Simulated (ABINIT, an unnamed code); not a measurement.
# H4C (I-43m): bands and cutoff in G0W0 with ABINIT, part 2 of 2

Wanted: a converged G0W0 gap of H4C (I-43m), or an estimate of the limit.

ABINIT 10.8.3.22 (patched build); LDA and many-body steps on it, plane waves. Known limits of the many-body steps: not at the basis limit.

So far. Step 3 (Screening, 4×4×4 mesh, 16 bands, screening to 62.6 eV): Local fields lower ε∞ by 10 %. Step 4 (16 bands, 62.6 eV): The gap on the mesh goes from 7.29 eV to 11.59 eV, a correction of +4.30 eV.

### Step 6. 44 bands, 114.3 eV

This step: G0W0 on LDA, plane waves, norm-conserving pseudopotentials.

File run.abi:

```
acell 3*1.0 Angstrom
rprim 
  -2.478924680900 2.478924680900 2.478924680900
  2.478924680900 -2.478924680900 2.478924680900
  2.478924680900 2.478924680900 -2.478924680900
ntypat 2
znucl 1 6
natom 5
typat 1 1 1 1 2
xred 
  0.000000000000 0.000000000000 0.746312870000
  0.746312870000 0.000000000000 0.000000000000
  0.000000000000 0.746312870000 0.000000000000
  0.253687130000 0.253687130000 0.253687130000
  0.000000000000 0.000000000000 0.000000000000
pp_dirpath "pseudos"
pseudos "H.upf, C.upf"
ecut 37
ngkpt 4 4 4
nshiftk 1
shiftk 0 0 0
kptopt 1
chksymbreak 0
istwfk *1
occopt 1
irdwfk 1
optdriver 4
nband 44
gwcalctyp 0
ecutsigx 37
symsigma 1
nkptgw 1
kptgw 
  0.0000000000 0.0000000000 0.0000000000
bdgw 
  2 8
ecuteps 4.2
irdscr 1
ppmodel 1
indata_prefix "in"
outdata_prefix "out"
tmpdata_prefix "tmp"
```

Started as:

```sh
abinit run.abi > log
```

Numbers of over 12 decimals in the logs are rounded to 6 here.

The log of the run:

```text
.Version 10.8.3.22 of ABINIT. v10.8.2 released Aug 2026.

 Symmetries : space group I-4 3 m (#217); Bravais cI (body-center cubic)
[... echo of the input left out ...]
== DATASET  1 ==================================================================
-   mpi_nproc: 1, omp_nthreads: -1 (-1 if OMP is not activated)

--- !DatasetInfo
iteration_state: {dtset: 1, }
dimensions: {natom: 5, nkpt: 8, mband: 44, nsppol: 1, nspinor: 1, nspden: 1, mpw: 4434, }
cutoff_energies: {ecut:  37.0, pawecutdg:  -1.0, }
electrons: {nelect:   8.00000000E+00, charge:   0.00000000E+00, occopt:   1.00000000E+00, tsmear:   1.00000000E-02, }

 SIGMA: Calculation of the GW corrections

 Based on a program developped by R.W. Godby, V. Olevano, G. Onida, and L. Reining.
 Incorporated in ABINIT by V. Olevano, G.-M. Rignanese, and M. Torrent.
.Using double precision arithmetic ; gwpc =  8

[... cell and pseudopotentials left out ...]
--------------------------------------------------------------------------------

 ==== K-mesh for the wavefunctions ====
 Number of points in the irreducible wedge :     8
[... list of points left out ...]
 Together with 24 symmetry operations and time-reversal symmetry
 yields    64 points in the full Brillouin Zone.

 ==== Q-mesh for screening function ====
 Number of points in the irreducible wedge :     8
[... list of points left out ...]
 Together with 24 symmetry operations and time-reversal symmetry
 yields    64 points in the full Brillouin Zone.

 vcoul_init : cutoff-mode = AUXILIARY_FUNCTION
 q-points for optical limit:   1
     1)      0.000010    0.000020    0.000030
 setmesh: FFT mesh size selected  =    40x   40x   40
          total number of points  =        64000

 Number of electrons calculated from density =    8.0000; Expected =    8.0000
[...]
number of q-points in BZ                           64
 number of frequencies for dSigma/dE                 9
 frequency step for dSigma/dE [eV]                0.25
 number of omega for Sigma on real axis              0
 max omega for Sigma on real axis  [eV]           0.00
 zcut for avoiding poles [eV]                     0.10

 EPSILON^-1 parameters (SCR file):
 dimension of the eps^-1 matrix on file            177
 dimension of the eps^-1 matrix used               177
 number of plane-waves for wavefunctions          4417
 number of bands                                    44
 number of q-points in IBZ                           8
 number of frequencies                               2
 number of real frequencies                          1
 number of imag frequencies                          1

 matrix elements of self-energy operator (all in [eV])

 Perturbative Calculation

--- !SelfEnergy_ee
iteration_state: {dtset: 1, }
kpoint     : [   0.000,    0.000,    0.000, ]
spin       : 1
KS_gap     :    7.292
QP_gap     :   11.667
Delta_QP_KS:    4.375
data: !SigmaeeData |
     Band     E0 <VxcDFT>   SigX SigC(E0)      Z dSigC/dE  Sig(E)    E-E0       E
        2  -6.945 -14.081 -19.228   2.043   0.842  -0.187 -16.696  -2.614  -9.559
        3  -6.945 -14.081 -19.228   2.043   0.842  -0.187 -16.696  -2.614  -9.559
        4  -6.945 -14.081 -19.228   2.043   0.842  -0.187 -16.696  -2.614  -9.559
        5   0.347  -6.506  -2.657  -1.889   0.898  -0.114  -4.746   1.761   2.108
        6   5.306  -8.475  -3.483  -2.110   0.888  -0.126  -5.916   2.559   7.865
        7   5.306  -8.475  -3.483  -2.110   0.888  -0.126  -5.916   2.559   7.865
        8   5.306  -8.475  -3.483  -2.110   0.888  -0.126  -5.916   2.559   7.865

== END DATASET(S) ==============================================================
================================================================================

 -outvars: echo values of variables after computation  --------
           etotal      0.0000000000E+00
            nband          44
             nkpt           8
          spgroup         217
 [... the other variables as echoed above ...]

 Calculation completed.
```

Numbers from this step:

```
G0W0 gap on the points computed              : 11.67 eV
starting gap on the mesh                     : 7.292 eV
k of the valence top                         : 0, 0, 0
k of the conduction bottom                   : 0, 0, 0
Z at the valence top                         : 0.842
Z at the conduction bottom                   : 0.898
least direct G0W0 gap on the computed points : 11.67 eV
```

Against G0W0 in ABINIT (4×4×4 mesh, 16 bands, screening to 62.6 eV, Godby-Needs plasmon pole), the gap moves by +0.077 eV.

### Step 7. Screening, 4×4×4 mesh, 103 bands, screening to 176.9 eV

This step: RPA screening on LDA, plane waves, norm-conserving pseudopotentials.

run.abi, as its differences from that of step 6:

```diff
@@ -26,15 +26,8 @@
 irdwfk 1
-optdriver 4
-nband 44
-gwcalctyp 0
-ecutsigx 37
-symsigma 1
-nkptgw 1
-kptgw 
-  0.0000000000 0.0000000000 0.0000000000
-bdgw 
-  2 8
-ecuteps 4.2
-irdscr 1
-ppmodel 1
+optdriver 3
+nband 103
+ecuteps 6.5
+inclvkb 2
+awtr 1
+symchi 1
 indata_prefix "in"
```

Started as:

```sh
abinit run.abi > log
```

The log of the run:

```text
.Version 10.8.3.22 of ABINIT. v10.8.2 released Aug 2026.

 Symmetries : space group I-4 3 m (#217); Bravais cI (body-center cubic)
[... echo of the input left out ...]
== DATASET  1 ==================================================================
-   mpi_nproc: 1, omp_nthreads: -1 (-1 if OMP is not activated)

--- !DatasetInfo
iteration_state: {dtset: 1, }
dimensions: {natom: 5, nkpt: 8, mband: 103, nsppol: 1, nspinor: 1, nspden: 1, mpw: 4434, }
cutoff_energies: {ecut:  37.0, pawecutdg:  -1.0, }
[...]
--------------------------------------------------------------------------------
[... chi0 elements left out ...]
 For q-point:  0.000010 0.000020 0.000030
  dielectric constant =   1.6056
  dielectric constant without local fields =   1.8170

  Average fulfillment of the sum rule on Im[epsilon] for q-point    1 :     83.38  [%]
[... wings left out ...]
  q-point number  2        q = ( 0.250000, 0.000000, 0.000000) [r.l.u.]
--------------------------------------------------------------------------------
[... chi0 elements left out ...]
  Average fulfillment of the sum rule on Im[epsilon] for q-point    2 :     91.37  [%]

 [... 6 further q-points ...]
```

This step gave:

```
ε∞ with local fields, on this mesh, along the program's q direction : 1.606
the same without local fields                                       : 1.817
plasma frequency                                                    : 13.45 eV
plane waves in the screening matrix                                 : 321
```

### Step 8. 103 bands, 176.9 eV

This step: G0W0 on LDA, plane waves, norm-conserving pseudopotentials.

run.abi, as its differences from that of step 7:

```diff
@@ -26,8 +26,15 @@
 irdwfk 1
-optdriver 3
+optdriver 4
 nband 103
+gwcalctyp 0
+ecutsigx 37
+symsigma 1
+nkptgw 1
+kptgw 
+  0.0000000000 0.0000000000 0.0000000000
+bdgw 
+  2 8
 ecuteps 6.5
-inclvkb 2
-awtr 1
-symchi 1
+irdscr 1
+ppmodel 1
 indata_prefix "in"
```

Started as:

```sh
abinit run.abi > log
```

The log of the run:

```text
.Version 10.8.3.22 of ABINIT. v10.8.2 released Aug 2026.

 Symmetries : space group I-4 3 m (#217); Bravais cI (body-center cubic)
[... echo of the input left out ...]
== DATASET  1 ==================================================================
-   mpi_nproc: 1, omp_nthreads: -1 (-1 if OMP is not activated)

--- !DatasetInfo
iteration_state: {dtset: 1, }
dimensions: {natom: 5, nkpt: 8, mband: 103, nsppol: 1, nspinor: 1, nspden: 1, mpw: 4434, }
cutoff_energies: {ecut:  37.0, pawecutdg:  -1.0, }
[...]
6   5.306  -8.475  -3.483  -2.333   0.885  -0.129  -6.121   2.353   7.659
        7   5.306  -8.475  -3.483  -2.333   0.885  -0.129  -6.121   2.353   7.659
        8   5.306  -8.475  -3.483  -2.333   0.885  -0.129  -6.121   2.353   7.659

== END DATASET(S) ==============================================================
================================================================================

 -outvars: echo values of variables after computation  --------
           etotal      0.0000000000E+00
            nband         103
             nkpt           8
          spgroup         217
 [... the other variables as echoed above ...]

 Calculation completed.
```

Numbers from this step:

- G0W0 gap on the points computed: 11.85 eV
- starting gap on the mesh: 7.292 eV
- k of the valence top: 0, 0, 0
- k of the conduction bottom: 0, 0, 0
- least direct G0W0 gap on the computed points: 11.85 eV

Against G0W0 in ABINIT (4×4×4 mesh, 44 bands, screening to 114.3 eV, Godby-Needs plasmon pole), the gap moves by +0.182 eV.

### Step 9. Side by side

```
                run   mesh  bands  screening cutoff (eV)  DFT gap (eV)  gap on the mesh (eV)  direct (eV)  ε∞ used
  16 bands, 62.6 eV  4×4×4     16                   62.6         7.292                11.590       11.590     1.61
 44 bands, 114.3 eV  4×4×4     44                  114.3         7.292                11.667       11.667     1.61
103 bands, 176.9 eV  4×4×4    103                  176.9         7.292                11.849       11.849     1.61
```

### Step 10. What came out

| Property | Result |
| --- | --- |
| 16 bands, 62.6 eV | 11.590 eV |
| 44 bands, 114.3 eV | 11.667 eV |
| 103 bands, 176.9 eV | 11.849 eV |
| known limits | not at the basis limit |

In words: From the first rung to the last the gap moves by +0.26 eV. The steps are not yet shrinking, so no limit is drawn. In the G0W0 runs levels were corrected at 1 k point alone, so a gap called «on the mesh» is the least over those, and an edge elsewhere would be missed.

[Paths, hosts, dates, memory and timing lines, banners, echoed tables and standing remarks are left out of the program output.]

[Logs are printed without paths, hosts, clocks, repeated set-up lines and the standing remarks that a program may print on its own settings, such as how far it seeks lower states.]

[Runs of the session that timed out or met a known fault of the program may be left out.]

[Hosts, paths, dates, database ids (printed as entryN), source tags and the programs' standing remarks are cut or masked in the printed files.]

[G0W0 gaps are taken among the corrected bands and points alone; a level outside them can change the order at an edge.]

[Where the unnamed code stands beside ABINIT at settings called matched, ABINIT's density can come from a denser mesh and the files from another edition; pairs whose starting gaps differed by over 0.03 eV were left out, so agreement reads better than it is.]
